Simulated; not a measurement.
**Angle-resolved view of trilayer T-ZrS2**

Wanted: the bands by layer, the work function or ionisation potential, and valence spectra of trilayer T-ZrS2.

Main program and level: unnamed code; DFT, PBEsol, plane-wave PAW, default files, scalar-relativistic, in the first sound run; inputs show where later runs differ.

Report form: the programs' logs are mostly left out.

## 1. The structure

Symmetry: P-3m1, No. 164, trigonal system. The conventional cell has a = 3.630 Å, b = 3.630 Å, c = 5.850 Å, α = 90.00°, β = 90.00°, γ = 120.00°. Nearest to Zr lie 6 S at 2.55 Å. Nearest to S lie 3 Zr at 2.55 Å. Farther neighbours and most contacts between anions are not listed.

## 2. The crystal that the slab is cut from

The crystal itself, as given and without relaxation, is the reference for what the surface changes.

Input file input.yaml:

```yaml
crystal:
  lattice:
    - [3.6299990406, 0.0, 0.0]
    - [-1.8149995203, 3.1436713848, 0.0]
    - [0.0, 0.0, 5.85]
  atoms:
    - { symbol: Zr, position: [0.0, 0.0, 0.0] }
    - { symbol: S, position: [0.6666666667, 0.3333333333, 0.7508] }
    - { symbol: S, position: [0.3333333333, 0.6666666667, 0.2492] }
kpoints:
  mp_grid: { grid: [6, 6, 4] }
scf:
  occupations: { method: fermi_dirac, width: 0.02 }
  n_extra_bands: 4
hamiltonian:
  xc: pbesol
  pseudopotentials: { kind: paw }
output:
  forces: true
  stress: true
```

On the command line:

```console
$ dft run input.yaml --threads 4 --pin off --max-ram 10240MiB --backend cpu --events-out ev --progress --plain --runs-dir out
```

Wall time 0.66 s (4 threads of Intel Xeon 6975P-C (Granite Rapids), shared host); peak memory 0.46 GiB; 1.6 s of CPU time.

This step gave:

| Item | Value |
| --- | --- |
| free energy | -5903.1430 eV |
| Fermi energy | 7.649 eV |
| gap by band count | 0.7285 eV |
| symmetry operations | 12 |
| pressure | -0.3027 GPa |

The run ends at a pressure of -0.30 GPa, with forces up to 0.086 eV/Å.

## 3. Relaxation

System of this step: ZrS2. The cell holds 9 atoms: 6 S and 3 Zr. Cell: a = 3.630 Å, b = 3.630 Å, c = 29.616 Å, α = 90.0°, β = 90.0°, γ = 120.0°. It derives from ZrS2. How the cell was made: sheets cut from a layered crystal; 3 sheets. Regions: L1, 1 atom (1 S); L2, 1 atom (1 Zr); L3, 1 atom (1 S); mid, 1 atom (1 Zr); rest, 5 atoms (4 S and 1 Zr). Vacuum lies along c.

The cut or typed positions aren't at rest, and spectra shift with geometry, so the relaxation comes first. A dispersion term is on, which sets the spacing of the sheets.

Input file input.yaml:

```yaml
crystal:
  lattice:
    - [3.629999041, 0.0, 0.0]
    - [-1.81499952, 3.143671385, 0.0]
    - [0.0, 0.0, 29.61564]
  atoms:
    - { symbol: S, position: [0.333333333, 0.666666667, 0.746755431] }
    - { symbol: Zr, position: [0.0, 0.0, 0.697530764] }
    - { symbol: S, position: [0.666666667, 0.333333333, 0.648306098] }
    - { symbol: S, position: [0.333333333, 0.666666667, 0.549224666] }
    - { symbol: Zr, position: [0.0, 0.0, 0.5] }
    - { symbol: S, position: [0.666666667, 0.333333333, 0.450775334] }
    - { symbol: S, position: [0.333333333, 0.666666667, 0.351693902] }
    - { symbol: Zr, position: [0.0, 0.0, 0.302469236] }
    - { symbol: S, position: [0.666666667, 0.333333333, 0.253244569] }
kpoints:
  mp_grid: { grid: [6, 6, 1] }
scf:
  occupations: { method: fermi_dirac, width: 0.02 }
  n_extra_bands: 9
hamiltonian:
  xc: pbesol
  pseudopotentials: { kind: paw }
  dispersion: d3bj
output:
  forces: true
  write_potential: true
  volumetric_format: []
relax:
  f_tol: 0.03
  max_steps: 45
```

Wall time 9.6 s (4 threads); peak memory 0.92 GiB.

Step by step:

| step | energy less that of the first step (eV) | largest force component (eV/Å) |
| --- | --- | --- |
| 1 | 0.0000 | 0.1612 |
| 2 | -0.0491 | 0.1238 |
| 3 | -0.0637 | 0.1020 |
| 4 | -0.0667 | 0.0102 |
| 5 | -0.0667 | 0.0093 |

The run keeps the 12 symmetry operations that it works with, so distortions that break them were not tested.

The atoms that moved most (Å):

| atom | dx | dy | dz | length |
| --- | --- | --- | --- | --- |
| S1 | 0.000 | 0.000 | -0.333 | 0.333 |
| S9 | 0.000 | 0.000 | 0.333 | 0.333 |
| Zr2 | 0.000 | 0.000 | -0.318 | 0.318 |
| Zr8 | 0.000 | 0.000 | 0.318 | 0.318 |
| S3 | 0.000 | 0.000 | -0.304 | 0.304 |
| S7 | 0.000 | 0.000 | 0.304 | 0.304 |
| S6 | 0.000 | 0.000 | 0.017 | 0.017 |
| S4 | 0.000 | 0.000 | -0.017 | 0.017 |

A gap read on the k-mesh alone can miss the band edges.

Numbers from this step:

| Quantity | Value |
| --- | --- |
| free energy | -17711.9694 eV |
| Fermi energy | 2.156 eV |
| gap on the k-mesh | 0.8765 eV |
| ionisation potential, upper face | 6.297 eV |
| upper vacuum level less the lowest empty level (Kohn–Sham affinity) | 5.420 eV |
| ionisation potential, lower face | 6.297 eV |

The relaxation ends 7.4 meV an atom lower, with a largest force component of 0.0093 eV/Å.

## 4. Bands by layer

The main run: bands along the zone's path, each state's share in the top and middle regions, the DOS and the planar potential.

Input file input.yaml:

```yaml
crystal:
  lattice:
    - [3.6299990409, -3.0e-10, 0.0]
    - [-1.8149995202, 3.1436713853, 0.0]
    - [0.0, 0.0, 29.61564]
  atoms:
    - { symbol: S, position: [0.3333333333, 0.6666666667, 0.7354968347] }
    - { symbol: Zr, position: [0.0, 0.0, 0.6867792862] }
    - { symbol: S, position: [0.6666666667, 0.3333333333, 0.6380526416] }
    - { symbol: S, position: [0.3333333333, 0.6666666667, 0.5486367342] }
    - { symbol: Zr, position: [0.0, 0.0, 0.5] }
    - { symbol: S, position: [0.6666666667, 0.3333333333, 0.4513632658] }
    - { symbol: S, position: [0.3333333333, 0.6666666667, 0.3619473584] }
    - { symbol: Zr, position: [0.0, 0.0, 0.3132207138] }
    - { symbol: S, position: [0.6666666667, 0.3333333333, 0.2645031653] }
kpoints:
  mp_grid: { grid: [12, 12, 1] }
scf:
  occupations: { method: fermi_dirac, width: 0.02 }
  n_extra_bands: 12
hamiltonian:
  xc: pbesol
  pseudopotentials: { kind: paw }
output:
  forces: true
  write_potential: true
  volumetric_format: []
  efg: { contact_densities: true }
  dos:
    projected: true
    de: 0.05
    e_range: [-30, 12]
    method: { smearing: { sigma: 0.12, scheme: gaussian } }
  eigenstates:
    kpoints:
      - [0.33333333, 0.33333333, 0.0]
      - [0.31666667, 0.31666667, 0.0]
      - [0.3, 0.3, 0.0]
      - [0.28333333, 0.28333333, 0.0]
      - [0.26666667, 0.26666667, 0.0]
      - [0.25, 0.25, 0.0]
      # [... 40 more points ...]
      - [0.36666667, 0.26666667, 0.0]
      - [0.35, 0.3, 0.0]
    e_range: [-8.0, 6.0]
    unfold:
      supercell_matrix: [[1, 0, 0], [0, 1, 0], [0, 0, 1]]
      layers:
        axis: 3
        edges: [0.12944, 0.337584, 0.426918, 0.573082, 0.662415, 0.87056]
```

Run time: 16 s. Hardware: 4 threads; peak memory 1.1 GiB.

This step gave:

- free energy: -17709.3726 eV
- Fermi energy: 2.188 eV
- gap on the k-mesh: 0.8480 eV
- zero of energy: valence-band maximum
- share of occupied states in no projected shell: 0.0062 of the occupied states in the window
- ionisation potential, upper face: 6.265 eV
- upper vacuum level less the lowest empty level (Kohn–Sham affinity): 5.417 eV
- ionisation potential, lower face: 6.265 eV

A(k,E), total over k along the path and E. Zero: valence-band maximum.

Ten even steps from '0' (0.07 eV⁻¹) to '9' (7.41 eV⁻¹), each cell a mean:
```
001122222210001222110111111000
123444321000000011234566654221
875322344321111235676544457888
555544322344444456421100011235
445566788753335641100000001444
001112223579997554321110134210
000000000112221112344444421000
000000000111221110001111100000
000000122348985322111000000000
000123444686468765433333211000
223543246752224645676666654322
876445655312221242234444466678
888998653211111236555666789988
346665677778887777877788766643
875457765554445555654344444468
887776443322222233454321223578
112211112222222222223433344321
000000000001110000000123221000
000000000000000000000000000000
000000000000000000000000000000
000000000000000000000000000000
000000000000000000000000000000
```
Columns: k along the path (Å⁻¹) from 0 to 2.73; rows upwards: E (eV) from -7.27 to 4.41.

A(k,E), top over k along the path and E. Zero: valence-band maximum.

Values in eV⁻¹, 12 rows by 16 columns, each cell a mean:
```
0.24 0.45 0.70 0.59 0.38 0.22 0.10 0.15 0.35 0.37 0.38 0.64 0.82 0.67 0.36 0.24
1.35 1.10 0.71 0.61 0.67 0.52 0.37 0.43 0.67 1.09 1.15 0.96 0.83 0.98 1.27 1.36
0.72 0.81 0.99 1.15 1.24 1.26 1.05 1.16 1.03 0.45 0.20 0.14 0.12 0.22 0.61 0.71
0.09 0.10 0.13 0.17 0.21 0.40 0.80 0.60 0.45 0.56 0.59 0.58 0.57 0.52 0.18 0.09
0.07 0.08 0.10 0.20 0.34 0.55 0.97 0.77 0.42 0.30 0.20 0.17 0.17 0.12 0.08 0.07
0.24 0.41 0.55 0.59 0.87 1.03 0.54 0.79 0.98 0.87 0.88 0.83 0.80 0.61 0.38 0.24
1.45 1.23 1.10 1.00 0.67 0.31 0.34 0.31 0.50 0.58 0.60 0.76 0.78 1.08 1.33 1.45
0.84 0.97 1.04 1.21 1.12 1.16 1.18 1.18 1.12 1.26 1.24 1.14 1.19 1.06 0.92 0.84
0.96 0.88 0.81 0.65 0.67 0.57 0.52 0.54 0.63 0.67 0.69 0.51 0.31 0.41 0.75 0.95
0.09 0.10 0.09 0.08 0.10 0.16 0.19 0.18 0.13 0.09 0.12 0.31 0.44 0.39 0.18 0.09
0.03 0.03 0.03 0.03 0.03 0.03 0.03 0.03 0.03 0.03 0.03 0.04 0.05 0.04 0.04 0.03
0.02 0.02 0.02 0.02 0.02 0.02 0.02 0.02 0.02 0.02 0.02 0.02 0.02 0.02 0.02 0.02
```
Columns: k along the path (Å⁻¹) from 0 to 2.73; rows upwards: E (eV) from -7.27 to 4.41.

A(k,E), middle over k along the path and E. Zero: valence-band maximum.

Ten even steps from '0' (0.02 eV⁻¹) to '9' (2.39 eV⁻¹), each cell a mean:
```
001112212210001121111111111000
123444321100000011234566654221
775432333321112234576654567887
554444322334444356421100011235
445556678753335641100000001344
001112223579997544321100133210
000000000112221112334444421000
000000000111221100001111100000
000000112347985322110000000000
000113433576457654333333211000
223443245651114545665555543322
765445655312221342234433465567
777887653211111135555666678777
235655677778887778766666666642
665445544454445544543333443456
987776443211111223354322223589
122221122221112222223432234421
000000000011111000000123321000
000000000000000000000000000000
000000000000000000000000000000
000000000000000000000000000000
000000000000000000000000000000
```
Columns: k along the path (Å⁻¹) from 0 to 2.73; rows upwards: E (eV) from -7.27 to 4.41.

Peaks of A(k,E) at the labelled points: for each region the eleven nearest the zero at most, each over 6 % of that point's highest, and the highest may be left out; weight and spread sum the levels within three half widths or 0.3 eV, so near peaks share levels. Peaks of the spectral function, the first 40 of 58 rows:

| point | weight on | E (eV) | A (1/eV) | weight near the peak | rms spread of levels (eV) |
| --- | --- | --- | --- | --- | --- |
| K | total | -3.67 | 9.854 | 9 | 0.191 |
| K | total | -2.01 | 9.344 | 9 | 0.218 |
| K | total | 2.27 | 5.156 | 3 | 0.054 |
| K | total | 3.03 | 7.368 | 6 | 0.133 |
| K | top | -3.47 | 2.24 | 1.755 | 0.157 |
| K | top | -2.01 | 2.198 | 1.938 | 0.188 |
| K | top | 2.27 | 1.404 | 0.806 | 0.046 |
| K | top | 3.05 | 2.137 | 1.626 | 0.118 |
| K | middle | -3.73 | 3.557 | 2.772 | 0.202 |
| K | middle | -2.11 | 2.511 | 2.107 | 0.148 |
| K | middle | 2.25 | 1.637 | 0.985 | 0.066 |
| K | middle | 2.91 | 2.151 | 2.299 | 0.314 |
| Γ | total | -4.65 | 2.016 | 2 | 0.259 |
| Γ | total | -4.15 | 2.235 | 2 | 0.259 |
| Γ | total | -3.49 | 2.742 | 3 | 0.285 |
| Γ | total | -2.87 | 9.685 | 6 | 0.03 |
| Γ | total | -1.75 | 2.228 | 1 | 0 |
| Γ | total | -0.85 | 2.722 | 3 | 0.281 |
| Γ | total | -0.15 | 9.731 | 7 | 0.094 |
| Γ | total | 1.49 | 9.82 | 6 | 0.023 |
| Γ | total | 2.53 | 4.184 | 3 | 0.115 |
| Γ | top | -4.63 | 0.335 | 0.458 | 0.236 |
| Γ | top | -4.15 | 0.642 | 0.458 | 0.236 |
| Γ | top | -3.49 | 0.656 | 0.404 | 0.295 |
| Γ | top | -2.85 | 2.259 | 1.386 | 0.021 |
| Γ | top | -1.75 | 0.48 | 0.21 | 0 |
| Γ | top | -0.87 | 0.664 | 0.493 | 0.294 |
| Γ | top | -0.13 | 1.846 | 1.242 | 0.079 |
| Γ | top | 1.49 | 2.662 | 1.639 | 0.019 |
| Γ | top | 2.49 | 0.952 | 0.635 | 0.101 |
| Γ | middle | -4.67 | 0.742 | 0.457 | 0.147 |
| Γ | middle | -3.47 | 0.923 | 1.846 | 0.238 |
| Γ | middle | -2.89 | 3.155 | 1.961 | 0.03 |
| Γ | middle | -1.75 | 0.656 | 0.296 | 0 |
| Γ | middle | -0.21 | 2.871 | 2.289 | 0.113 |
| Γ | middle | 1.49 | 3.221 | 1.986 | 0.027 |
| Γ | middle | 2.61 | 1.187 | 0.882 | 0.135 |
| M | total | -4.65 | 4.578 | 3 | 0.065 |
| M | total | -2.59 | 7.474 | 7 | 0.196 |
| M | total | -1.27 | 5.16 | 5 | 0.208 |

The DOS has structure finer than the step of the table below, so its rows give means over 1 eV, whole bins alone (the curve runs from -28.9 to 4.21 eV). Peaks (eV: height): total -26.9: 57.2, -11.4: 16.2, -2.7: 15.4, 3.5: 13.1; S 3p -3.5: 7.97, -2.6: 10.1, -2.2: 8.87, -1.3: 9.14; S 3s -11.4: 14.1; Zr 4d -11.7: 1.83, -2.7: 5.00, 1.7: 5.85, 3.5: 10.9; Zr 5s -12.1: 0.742, -4.1: 0.454, -3.5: 0.369, 3.5: 0.439.

* holds the states left over by the projection beside any projected weight of its own. The DOS by E, zero at the valence-band maximum; means over each step; values in states/eV/cell:

| E (eV) | total | S 3p | S 3s | Zr 4d | Zr 5s | Zr 5p* | Zr 4p |
| --- | --- | --- | --- | --- | --- | --- | --- |
| -28 | 0 | 0 | 0 | 0 | 0 | 0 | 0 |
| -27 | 18.0 | 0.267 | 0.0942 | 0.0248 | 0.0268 | 0 | 17.6 |
| -26 | 0.0181 | 1.7e-4 | 0 | 1.1e-5 | 7.1e-6 | 0 | 0.0179 |
| -25 | 0 | 0 | 0 | 0 | 0 | 0 | 0 |
| -24 | 0 | 0 | 0 | 0 | 0 | 0 | 0 |
| -23 | 0 | 0 | 0 | 0 | 0 | 0 | 0 |
| -22 | 0 | 0 | 0 | 0 | 0 | 0 | 0 |
| -21 | 0 | 0 | 0 | 0 | 0 | 0 | 0 |
| -20 | 0 | 0 | 0 | 0 | 0 | 0 | 0 |
| -19 | 0 | 0 | 0 | 0 | 0 | 0 | 0 |
| -18 | 0 | 0 | 0 | 0 | 0 | 0 | 0 |
| -17 | 0 | 0 | 0 | 0 | 0 | 0 | 0 |
| -16 | 0 | 0 | 0 | 0 | 0 | 0 | 0 |
| -15 | 0 | 0 | 0 | 0 | 0 | 0 | 0 |
| -14 | 0 | 0 | 0 | 0 | 0 | 0 | 0 |
| -13 | 0.531 | 0.00588 | 0.332 | 0.00216 | 0.187 | 0.00275 | 0 |
| -12 | 7.18 | 0.0844 | 5.59 | 0.797 | 0.635 | 0.0777 | 0 |
| -11 | 4.29 | 0.0405 | 3.77 | 0.327 | 0.0709 | 0.0780 | 0 |
| -10 | 0 | 0 | 0 | 0 | 0 | 0 | 0 |
| -9 | 0 | 0 | 0 | 0 | 0 | 0 | 0 |
| -8 | 0 | 0 | 0 | 0 | 0 | 0 | 0 |
| -7 | 0 | 0 | 0 | 0 | 0 | 0 | 0 |
| -6 | 0 | 0 | 0 | 0 | 0 | 0 | 0 |
| -5 | 0.657 | 0.417 | 0.00921 | 0.164 | 0.0621 | 0.00511 | 0 |
| -4 | 6.96 | 4.84 | 0.121 | 1.55 | 0.348 | 0.0987 | 0 |
| -3 | 10.4 | 6.96 | 0.214 | 2.87 | 0.217 | 0.161 | 0 |
| -2 | 9.18 | 6.85 | 0.259 | 1.79 | 0.0856 | 0.195 | 0 |
| -1 | 7.64 | 6.65 | 0.0856 | 0.714 | 0.0246 | 0.167 | 0 |
| 0 | 1.14 | 1.06 | 0.00738 | 0.0573 | 6.9e-4 | 0.0190 | 0 |
| 1 | 2.53 | 0.535 | 0.0497 | 1.80 | 0.0490 | 0.0937 | 0 |
| 2 | 5.33 | 1.04 | 0.0307 | 4.02 | 0.0401 | 0.196 | 0 |
| 3 | 8.10 | 1.45 | 0.0332 | 6.31 | 0.0911 | 0.222 | 0 |

Simulated valence spectra by photon energy, shown to 13 eV, since a deeper line would dwarf them at some energies; the 100 % can be that line's tail at the edge; this run's widths, added to any smearing of the DOS itself: Gaussian 0.45 eV, Lorentzian 0.2 eV plus 0.08 an eV of depth. Table of intensity by binding energy, zero at the valence-band maximum; values in % of the maximum within 13 eV:

| binding energy (eV) | 21.2 eV | 100 eV | 250 eV | 1486.7 eV | 5950 eV |
| --- | --- | --- | --- | --- | --- |
| -1 | 2.02 | 2.65 | 2.52 | 1.86 | 0.971 |
| 0 | 11.6 | 16.6 | 14.6 | 7.70 | 2.55 |
| 1 | 56.7 | 79.5 | 69.2 | 34.4 | 9.88 |
| 2 | 76.4 | 85.7 | 82.3 | 48.5 | 16.2 |
| 3 | 84.4 | 85.9 | 85.1 | 51.4 | 16.8 |
| 4 | 48.7 | 44.0 | 48.1 | 33.0 | 12.5 |
| 5 | 10.1 | 9.42 | 10.4 | 8.26 | 4.02 |
| 6 | 2.58 | 3.26 | 3.49 | 3.60 | 2.49 |
| 7 | 1.29 | 2.44 | 2.60 | 3.43 | 2.86 |
| 8 | 0.790 | 2.68 | 2.83 | 4.37 | 4.00 |
| 9 | 0.539 | 4.14 | 4.27 | 7.05 | 6.80 |
| 10 | 0.392 | 9.72 | 9.73 | 16.2 | 16.0 |
| 11 | - | 40.6 | 39.8 | 65.3 | 65.0 |
| 12 | - | 47.1 | 47.6 | 81.5 | 82.7 |

Maxima picked by a test of local sharpness, so broad peaks and shoulders can be missing; peaks within 0.45 eV of a curve's cut are left out. Valence peaks, by row:

| photon energy (eV) | binding energy (eV) | height (% of the maximum within 13 eV) | main shell | its share (%) |
| --- | --- | --- | --- | --- |
| 21.2 | 2.569 | 100 | S 3p | 52.89 |
| 21.2 | 1.369 | 64.29 | S 3p | 74.32 |
| 100 | 26.87 | 7.818 | Zr 4p | 82.9 |
| 100 | 11.52 | 60.83 | S 3s | 97.86 |
| 100 | 2.469 | 100 | S 3p | 95.46 |
| 100 | 1.269 | 87.52 | S 3p | 97.57 |
| 250 | 26.87 | 47.51 | Zr 4p | 97.49 |
| 250 | 11.57 | 60.33 | S 3s | 90.9 |
| 250 | 2.519 | 100 | S 3p | 75.14 |
| 250 | 1.319 | 77.01 | S 3p | 87.96 |
| 1487 | 26.87 | 207 | Zr 4p | 99.47 |
| 1487 | 11.57 | 100 | S 3s | 92.35 |
| 1487 | 2.569 | 60.53 | S 3p | 48.21 |
| 5950 | 26.87 | 191.6 | Zr 4p | 99.54 |
| 5950 | 11.57 | 100 | S 3s | 95.04 |
| 5950 | 2.469 | 18.87 | S 3p | 32.73 |

From the valence-band maximum. Planar mean, electrostatic potential against z:

z (Å), planar mean, electrostatic potential (eV) and a bar from the least value:
```
        0        6.3 ##############################
        1        6.3 ##############################
        2        6.3 ##############################
        3        6.3 ##############################
        4        6.3 ##############################
        5        6.3 ##############################
        6        6.1 ##############################
        7        3.3 #########################
        8       -5.5 ###########
        9      -11.8 #
       10       -6.5 ##########
       11       -3.5 ###############
       12        5.1 ############################
       13       -2.7 ################
       14       -6.1 ##########
       15      -12.6 
       16       -5.8 ###########
       17        2.3 ########################
       18        3.6 ##########################
       19       -5.4 ############
       20      -11.1 ##
       21       -6.9 #########
       22       -3.8 ##############
       23        5.4 #############################
       24        6.2 ##############################
       25        6.3 ##############################
       26        6.3 ##############################
       27        6.3 ##############################
       28        6.3 ##############################
       29        6.3 ##############################
```

The intensity has structure finer than the step of the table below, so its rows give means over 2 eV, whole bins alone (the curve runs from -28.9 to 1.41 eV). Peaks (eV: height): S K-beta -2.4: 99.9; S K-beta, E along x -2.6: 103; S K-beta, E along y -2.6: 103; S K-beta, E along z -2.2: 106; S L2,3 -11.6: 99.7.

Shapes are the site's partial DOS without matrix elements, which overweights lines from ligand s bands. The intensity by emission energy less the core level's binding energy, zero at the valence-band maximum; means over each step; values in % of the unpolarised maximum:

| emission energy less the core level's binding energy (eV) | S K-beta | S K-beta, E along x | S K-beta, E along y | S K-beta, E along z | S L2,3 | Zr L-beta2 |
| --- | --- | --- | --- | --- | --- | --- |
| -26 | 0.755 | 0.785 | 0.785 | 0.695 | 0.503 | 0.572 |
| -24 | 0.302 | 0.311 | 0.311 | 0.283 | 0.290 | 0.540 |
| -22 | 0.211 | 0.214 | 0.214 | 0.204 | 0.331 | 0.632 |
| -20 | 0.211 | 0.212 | 0.212 | 0.209 | 0.483 | 0.837 |
| -18 | 0.249 | 0.249 | 0.249 | 0.250 | 0.830 | 1.23 |
| -16 | 0.327 | 0.323 | 0.323 | 0.336 | 1.83 | 2.15 |
| -14 | 0.518 | 0.489 | 0.489 | 0.577 | 7.72 | 5.39 |
| -12 | 1.13 | 0.961 | 0.961 | 1.48 | 65.2 | 15.6 |
| -10 | 1.17 | 1.12 | 1.12 | 1.28 | 17.6 | 9.87 |
| -8 | 2.02 | 2.06 | 2.06 | 1.95 | 2.62 | 7.19 |
| -6 | 7.21 | 7.42 | 7.42 | 6.77 | 1.14 | 17.2 |
| -4 | 55.7 | 58.6 | 58.6 | 49.8 | 2.92 | 66.6 |
| -2 | 93.0 | 93.6 | 93.6 | 91.6 | 4.48 | 80.3 |
| 0 | 34.0 | 29.9 | 29.9 | 42.2 | 0.746 | 24.1 |

Sums over each group's atoms; left-over states aren't shared out by site. Site centres, by row:

| group | element | shell | occupied states | centre of occupied part (eV) | centre up to the window's top (eV) |
| --- | --- | --- | --- | --- | --- |
| layer 1 | S | 3s | 1.746 | -11.16 | -11.04 |
| layer 1 | S | 3p | 4.529 | -2.545 | -1.991 |
| layer 2 | Zr | 5s | 0.5523 | -8.498 | -7 |
| layer 2 | Zr | 4p | 5.862 | -26.87 | -26.87 |
| layer 2 | Zr | 4d | 2.764 | -4.051 | 0.09914 |
| layer 3 | S | 3s | 1.748 | -11.2 | -11.05 |
| layer 3 | S | 3p | 4.53 | -2.678 | -2.148 |
| middle | Zr | 5s | 0.5538 | -8.541 | -6.961 |
| middle | Zr | 4p | 5.86 | -26.87 | -26.87 |
| middle | Zr | 4d | 2.771 | -4.055 | 0.08932 |
| other layers | S | 3s | 6.986 | -11.2 | -11.04 |
| other layers | S | 3p | 18.11 | -2.647 | -2.105 |
| other layers | Zr | 5s | 0.5523 | -8.498 | -7 |
| other layers | Zr | 4p | 5.862 | -26.87 | -26.87 |
| other layers | Zr | 4d | 2.764 | -4.051 | 0.09914 |

(Continued in part 2 of 2.)

[Logs are printed without paths, hosts, clocks, repeated set-up lines and the standing remarks that a program may print on its own settings, such as how far it seeks lower states.]

[Hosts, paths, dates, database ids (printed as entryN), source tags and the programs' standing remarks are cut or masked in the printed files.]

[Maps of the electrostatic potential energy from the program leave out the sawtooth potential of an applied field or a dipole correction, so their vacuum need not be flat; work functions include it.]
